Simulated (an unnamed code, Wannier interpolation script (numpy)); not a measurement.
# Strain and the Hall conductivities of PdAu, part 2 of 2

Aim: follow the Hall conductivities of PdAu as the cell is strained.

unnamed code; PBEsol, plane waves, spinors with spin–orbit coupling; Wannier interpolation.

So far. Step 7 (Interpolation on dense meshes): The model follows the run's bands within 1.5 eV of the Fermi energy to 2.0 meV r.m.s. and 8.6 meV at worst, inside the 50 and 400 meV that were set as limits. Step 7 (Interpolation on dense meshes): On the meshes from coarse to fine the spin Hall component z:xy at 100 K reads 653, 927 and 958 (hbar/e) S/cm. The last step changes it by about 3 %.

## (8) The state with spin–orbit coupling, the unnamed code

Level of this step: PBEsol plane-wave DFT on spinors with spin-orbit coupling, PAW potentials (unnamed code).

The cell is changed (volume strain -0.030, counted from the unstrained cell), and the chain is run anew.

The cell differs from the one that the last finished run ended in (a 4.736 → 4.848 Å, b 4.736 → 4.848 Å, c 4.736 → 4.848 Å, α 35.8 → 33.9°, β 35.8 → 33.9°, γ 35.8 → 33.9°).

Contents of input.yaml:

```yaml
crystal:
  lattice:
    - [1.41181903, 0.81511409, 4.56527634]
    - [-1.41181903, 0.81511409, 4.56527634]
    - [0.0, -1.63022819, 4.56527634]
  atoms:
    - { symbol: Pd, position: [0.5, 0.5, 0.5] }
    - { symbol: Au, position: [0.0, 0.0, 0.0] }
kpoints:
  mp_grid: { grid: [9, 9, 9] }
  band_path:
    path:
      - [0.0, 0.0, 0.0]
      - [0.5, 0.5, 0.5]
      - [0.8120807663, 0.1879192337, 0.5]
      - [0.5000000007, -0.1879192348, 0.1879192342]
      - [0.4999999998, -1.0e-09, 1.0e-10]
      - [0.0, 0.0, 0.0]
    npoints: 15
scf:
  occupations: { method: fermi_dirac, width: 0.05 }
  n_extra_bands: 17
  max_iter: 120
hamiltonian:
  xc: pbesol
magnetization:
  noncollinear: true
  spin_orbit: true
output:
  write_bands: true
  eigenvalues: true
checkpoint:
  write: ck
```

Command:

```
> dft run input.yaml --threads 2 --pin off --max-ram 5120MiB --backend cpu --events-out ev --progress --plain --runs-dir out
```

Numbers of over 12 decimals in the logs are rounded to 6 here.

The log of the run:

```text
[...]
Crystal: 2 atoms, lattice volume = 31.522 Å³
Basis set: ecut = 420 eV, 627 PW (Γ), FFT grids on a1−a3, a2−a3, a3
Bands: 54, of which v1, the nominal top of the filled ones, is band 37 counted from 1 (36 counted from 0)
Symmetry: 12 space group operations + 12 with time reversal
[...]
k-points: 85 of 729
[...]
k-point 0: bands = [... 33 lower, 18.4475, 19.5513, 19.5513, 19.8301, 19.8301, 20.1528, 20.1528, 25.8070, ... 13 higher]
  k-point 1: bands = [... 33 lower, 18.4976, 18.5830, 18.5830, 19.5885, 19.5885, 21.8419, 21.8419, 25.8832, ... 13 higher]
  k-point 2: bands = [... 33 lower, 18.2214, 18.9256, 18.9256, 19.3415, 19.3415, 23.5861, 23.5861, 26.5878, ... 13 higher]
  k-point 84: bands = [... 33 lower, 18.0599, 18.2780, 18.2780, 19.1388, 19.1388, 19.4154, 19.4154, 33.0398, ... 13 higher]
[key lines of the parts left out:]
SCF converged after 10 iterations
Magnetization: |M| = 0.0000 μB,  M = (+0.0000, +0.0000, +0.0000) μB
Free energy (F): -19952.711260 eV
Fermi energy:    20.088852 eV
```

Wall time 38 s (2 threads of Arm Neoverse N1, shared host); peak memory 0.55 GiB; 76 s of CPU time.

Numbers from this step:

| Item | Value |
| --- | --- |
| Fermi energy | 20.09 eV |

The run, held to time reversal, converged; its Fermi energy lies at 20.09 eV on this program's zero.

## (9) Overlaps and projections

The Wannier step is made anew for this run.

Trial orbitals: Pd 5s, Pd 5p, Pd 4d, Au 6s, Au 6p and Au 5d (36 spinor functions). The windows are counted from the Fermi energy of the run before: outer to 39.6 eV above it, frozen to 3.0 eV.

input.yaml, the sections that differ from step 8:

```yaml
kpoints:
  mp_grid: { grid: [9, 9, 9] }
checkpoint:
  read: ck
output:
  wannier:
    kmesh: [6, 6, 6]
    projections:
      - { species: Pd, l: s, shell: 5 }
      - { species: Pd, l: p, shell: 5 }
      - { species: Pd, l: d, shell: 4 }
      - { species: Au, l: s, shell: 6 }
      - { species: Au, l: p, shell: 6 }
      - { species: Au, l: d, shell: 5 }
    seedname: w
    disentanglement: { window: [11.02, 59.67], frozen_window: [11.02, 23.09] }
# crystal, scf, hamiltonian, magnetization: as in step 8
```

The log of the run:

```text
[...]
Crystal: 2 atoms, lattice volume = 31.522 Å³
Basis set: ecut = 420 eV, 627 PW (Γ), FFT grids on a1−a3, a2−a3, a3
Bands: 54, of which v1, the nominal top of the filled ones, is band 37 counted from 1 (36 counted from 0)
Symmetry: 12 space group operations + 12 with time reversal
[...]
k-points: 85 of 729
[...]
k-point 0: bands = [... 33 lower, 18.4475, 19.5513, 19.5513, 19.8301, 19.8301, 20.1528, 20.1528, 25.8070, ... 13 higher]
  k-point 1: bands = [... 33 lower, 18.4976, 18.5830, 18.5830, 19.5885, 19.5885, 21.8419, 21.8419, 25.8832, ... 13 higher]
  k-point 2: bands = [... 33 lower, 18.2214, 18.9256, 18.9256, 19.3415, 19.3415, 23.5861, 23.5861, 26.5878, ... 13 higher]
  k-point 84: bands = [... 33 lower, 18.0600, 18.2780, 18.2780, 19.1388, 19.1388, 19.4155, 19.4155, 33.0398, ... 13 higher]
[key lines of the parts left out:]
SCF converged after 3 iterations
Magnetization: |M| = 0.0000 μB,  M = (+0.0000, +0.0000, +0.0000) μB
Free energy (F): -19952.711260 eV
Fermi energy:    20.088879 eV
```

Elapsed: 2.1 min, on 2 threads; peak memory 1.5 GiB.

The run wrote the overlaps, projections and energies for the next step.

## (10) Sums over the zone

The script again builds its own model from the overlaps and sums it.

Contents of berry.in:

```
seed = w
model = projections
fermi_energy = 20.08885
temperature = 100
threads = 2
electrons = 21
meshes = 12 12 12  30 30 30  42 42 42
reduce_mesh = true
outer_window = 11.02 58.72
frozen_window = 11.02 23.09
subspace_iterations = 15
spread_steps = 150
start = atomic
l_leaves_out = 2 5  # p shells of the metals
broadening = 0.1
bands_file = bands.tsv
path = 0 0 0  0.5 0.5 0.5  0.81208077 0.18791923 0.5  0.5 -0.18791923 0.18791923  0.5 -1e-09 1e-10  0 0 0
check_window = 1.5
```

Command:

```
> python berry.py berry.in
```

The log of the run:

```text
Wannier interpolation of Berry-phase quantities

 bands 86, functions 36, k-points 216 (6 6 6), neighbours 8
 states in the outer window: 62 to 68; frozen: 20 to 24
 subspace: Omega_I = 28.8353 A^2 after 15 iterations; least singular value of the projections 5.25e-02; spread descent 65 steps; share on the trial orbitals 0.9909
 total spread 46.4891 A^2
   n      centre (A)                     spread (A^2)
   1    0.0000    0.0000    6.8479     1.6558
   2    0.0000    0.0000    6.8479     1.6558
   3    0.0000    0.0000    6.8479     2.2223
   4    0.0000    0.0000    6.8479     2.2223
   5    0.0000    0.0000    6.8479     2.1328
   6    0.0000    0.0000    6.8479     2.1328
[...]
sums are averaged over 24 operations of the point group (12 with time reversal)
 Fermi level of the model for 21 electrons at 100 K: 20.0724 eV (-16 meV from the typed one)

 bands on the path within 1.5 eV of the Fermi level: miss against the run's own, r.m.s. 3.6 meV, largest 33 meV (708 levels)
 model ready after 64 s

 anomalous Hall conductivity at the Fermi level (S/cm)
   mesh            T = 0: yz          zx          xy    |  T: yz          zx          xy       seconds   points summed
   12   12   12          0.0         0.0         0.0  |         0.0         0.0         0.0       4.7      1728
   30   30   30          0.0         0.0         0.0  |         0.0         0.0         0.0      11.5      4104
   42   42   42          0.0         0.0         0.0  |         0.0         0.0         0.0      25.1      9504
 mesh 12 12 12: spin Hall z:xy x:yz y:zx     653.0     806.0     904.8; orbital      15.1   -1062.2     233.9; Nernst   0.000   0.000   0.000
 mesh 30 30 30: spin Hall z:xy x:yz y:zx    1201.9     798.9     893.5; orbital    -149.1   -1022.7     187.8; Nernst   0.000   0.000   0.000
 mesh 42 42 42: spin Hall z:xy x:yz y:zx    1084.0     800.5     884.9; orbital     -66.3    -909.0     199.1; Nernst   0.000   0.000   0.000
 largest part removed by the averaging on the shifted mesh 12 12 12 (noise of model and mesh): ahc 0, shc 59, ohc 162

 at the Fermi level, T = 100 K: states below 21.004, density of states 1.058 /eV a cell
[...]
plasma energies xx yy zz (eV):    4.762    4.762    5.201
[...]
spin Hall conductivity ((hbar/e) S/cm); rows current, columns field
   x       -26.7        0.0        0.0
             0.0       26.7      800.5
             0.0     -884.9        0.0
   y         0.0       26.7     -800.5
            26.7        0.0        0.0
           884.9        0.0        0.0
   z         0.0     1084.0        0.0
         -1084.0        0.0        0.0
             0.0        0.0        0.0
 orbital (atom-centred) Hall conductivity ((hbar/e) S/cm); rows current, columns field
   x       101.3        0.0        0.0
             0.0     -101.3     -909.0
             0.0     -199.1        0.0
   y         0.0     -101.3      909.0
          -101.3        0.0        0.0
           199.1        0.0        0.0
   z         0.0      -66.3        0.0
            66.3        0.0        0.0
             0.0        0.0        0.0
[...]
done after 105 s
```

Wall time 1.8 min (2 threads); peak memory 0.98 GiB; 2.5 min of CPU time.

The model follows the run's bands within 1.5 eV of the Fermi energy to 3.6 meV r.m.s. and 33 meV at worst, inside the 50 and 400 meV that were set as limits.

On the meshes from coarse to fine the spin Hall component z:xy at 100 K reads 653, 1202 and 1084 (hbar/e) S/cm. The last step changes it by about 11 %, so the sum is not converged.

## (11) Trends

| run | spin Hall conductivity ((hbar/e) S/cm) | miss along the path near the Fermi energy, r.m.s. (eV) | core-minutes |
| --- | --- | --- | --- |
| unstrained | 1051 | 0.00349 | 9.6 |
| axial strain -0.040 | 958 | 0.00196 | 9.4 |
| volume strain -0.030 | 1084 | 0.00359 | 9.0 |

The runs together, line z:xy. Table of spin Hall conductivity, z:xy by shift of the Fermi energy, zero at the neutral filling; values in (hbar/e) S/cm:

| shift of the Fermi energy (eV) | unstrained | axial strain -0.040 | volume strain -0.030 |
| --- | --- | --- | --- |
| -1.50 | 821 | 863 | 763 |
| -1.35 | 928 | 1075 | 1074 |
| -1.20 | 992 | 1034 | 1028 |
| -1.05 | 937 | 1068 | 970 |
| -0.95 | 805 | 994 | 800 |
| -0.80 | 564 | 767 | 602 |
| -0.65 | 805 | 772 | 878 |
| -0.50 | 1264 | 1431 | 1275 |
| -0.35 | 1713 | 1828 | 1655 |
| -0.20 | 1511 | 1532 | 1496 |
| -0.05 | 1085 | 938 | 1107 |
| 0.00 | 1051 | 958 | 1084 |
| 0.05 | 903 | 750 | 905 |
| 0.20 | 568 | 506 | 592 |
| 0.35 | 447 | 404 | 462 |
| 0.50 | 365 | 350 | 373 |
| 0.65 | 324 | 312 | 334 |
| 0.80 | 287 | 286 | 296 |
| 0.95 | 259 | 260 | 268 |
| 1.05 | 245 | 248 | 251 |
| 1.20 | 225 | 227 | 232 |
| 1.35 | 209 | 210 | 213 |
| 1.50 | 196 | 193 | 201 |

The three components z:xy, x:yz and y:zx, in (ħ/e) S/cm:

| run | z:xy | x:yz | y:zx |
| --- | --- | --- | --- |
| unstrained | 1051 | 745 | 838 |
| axial strain -0.040 | 958 | 911 | 1000 |
| volume strain -0.030 | 1084 | 800 | 885 |

## (12) Results

```yaml
spin_hall_conductivity_z_xy_unstrained: 1051 (hbar/e) S/cm, in doubt
spin_hall_conductivity_z_xy_axial_strain_minus_0p040: 958 (hbar/e) S/cm
spin_hall_conductivity_z_xy_volume_strain_minus_0p030: 1084 (hbar/e) S/cm, in doubt
```

**Reading.** The component that moves most, x:yz, spans 745 to 911 (ħ/e) S/cm over the 3 runs whose values stand, and z:xy spans 958 to 1084. Atoms moved with the cell and were not relaxed. In doubt for unstrained: the spin Hall value (not converged in the mesh). In doubt for volume strain -0.030: the spin Hall value (not converged in the mesh). The key l_leaves_out is set in some of the runs alone, so the orbital Hall values in their logs rest on different operators. Axial strain changes the main axis by the stated share at fixed volume. Only the intrinsic part is computed; wherever there are carriers, scattering adds side-jump and skew parts of either sign. The cell comes from a database of computed structures and need not be a phase that has been made.

[Logs and program files are shortened in this print: banners, set-up blocks, solver, clock and traceback lines can be left out without a mark of their own.]

[Logs are printed without paths, hosts, clocks, repeated set-up lines and the standing remarks that a program may print on its own settings, such as how far it seeks lower states.]

[Hosts, paths, dates, database ids (printed as entryN), source tags and the programs' standing remarks are cut or masked in the printed files.]

[Where a cell is said to come from a database of computed structures, the database is the Materials Project.]

[Lattice constants of own cells that a recipe calls measured were typed without a cited source.]
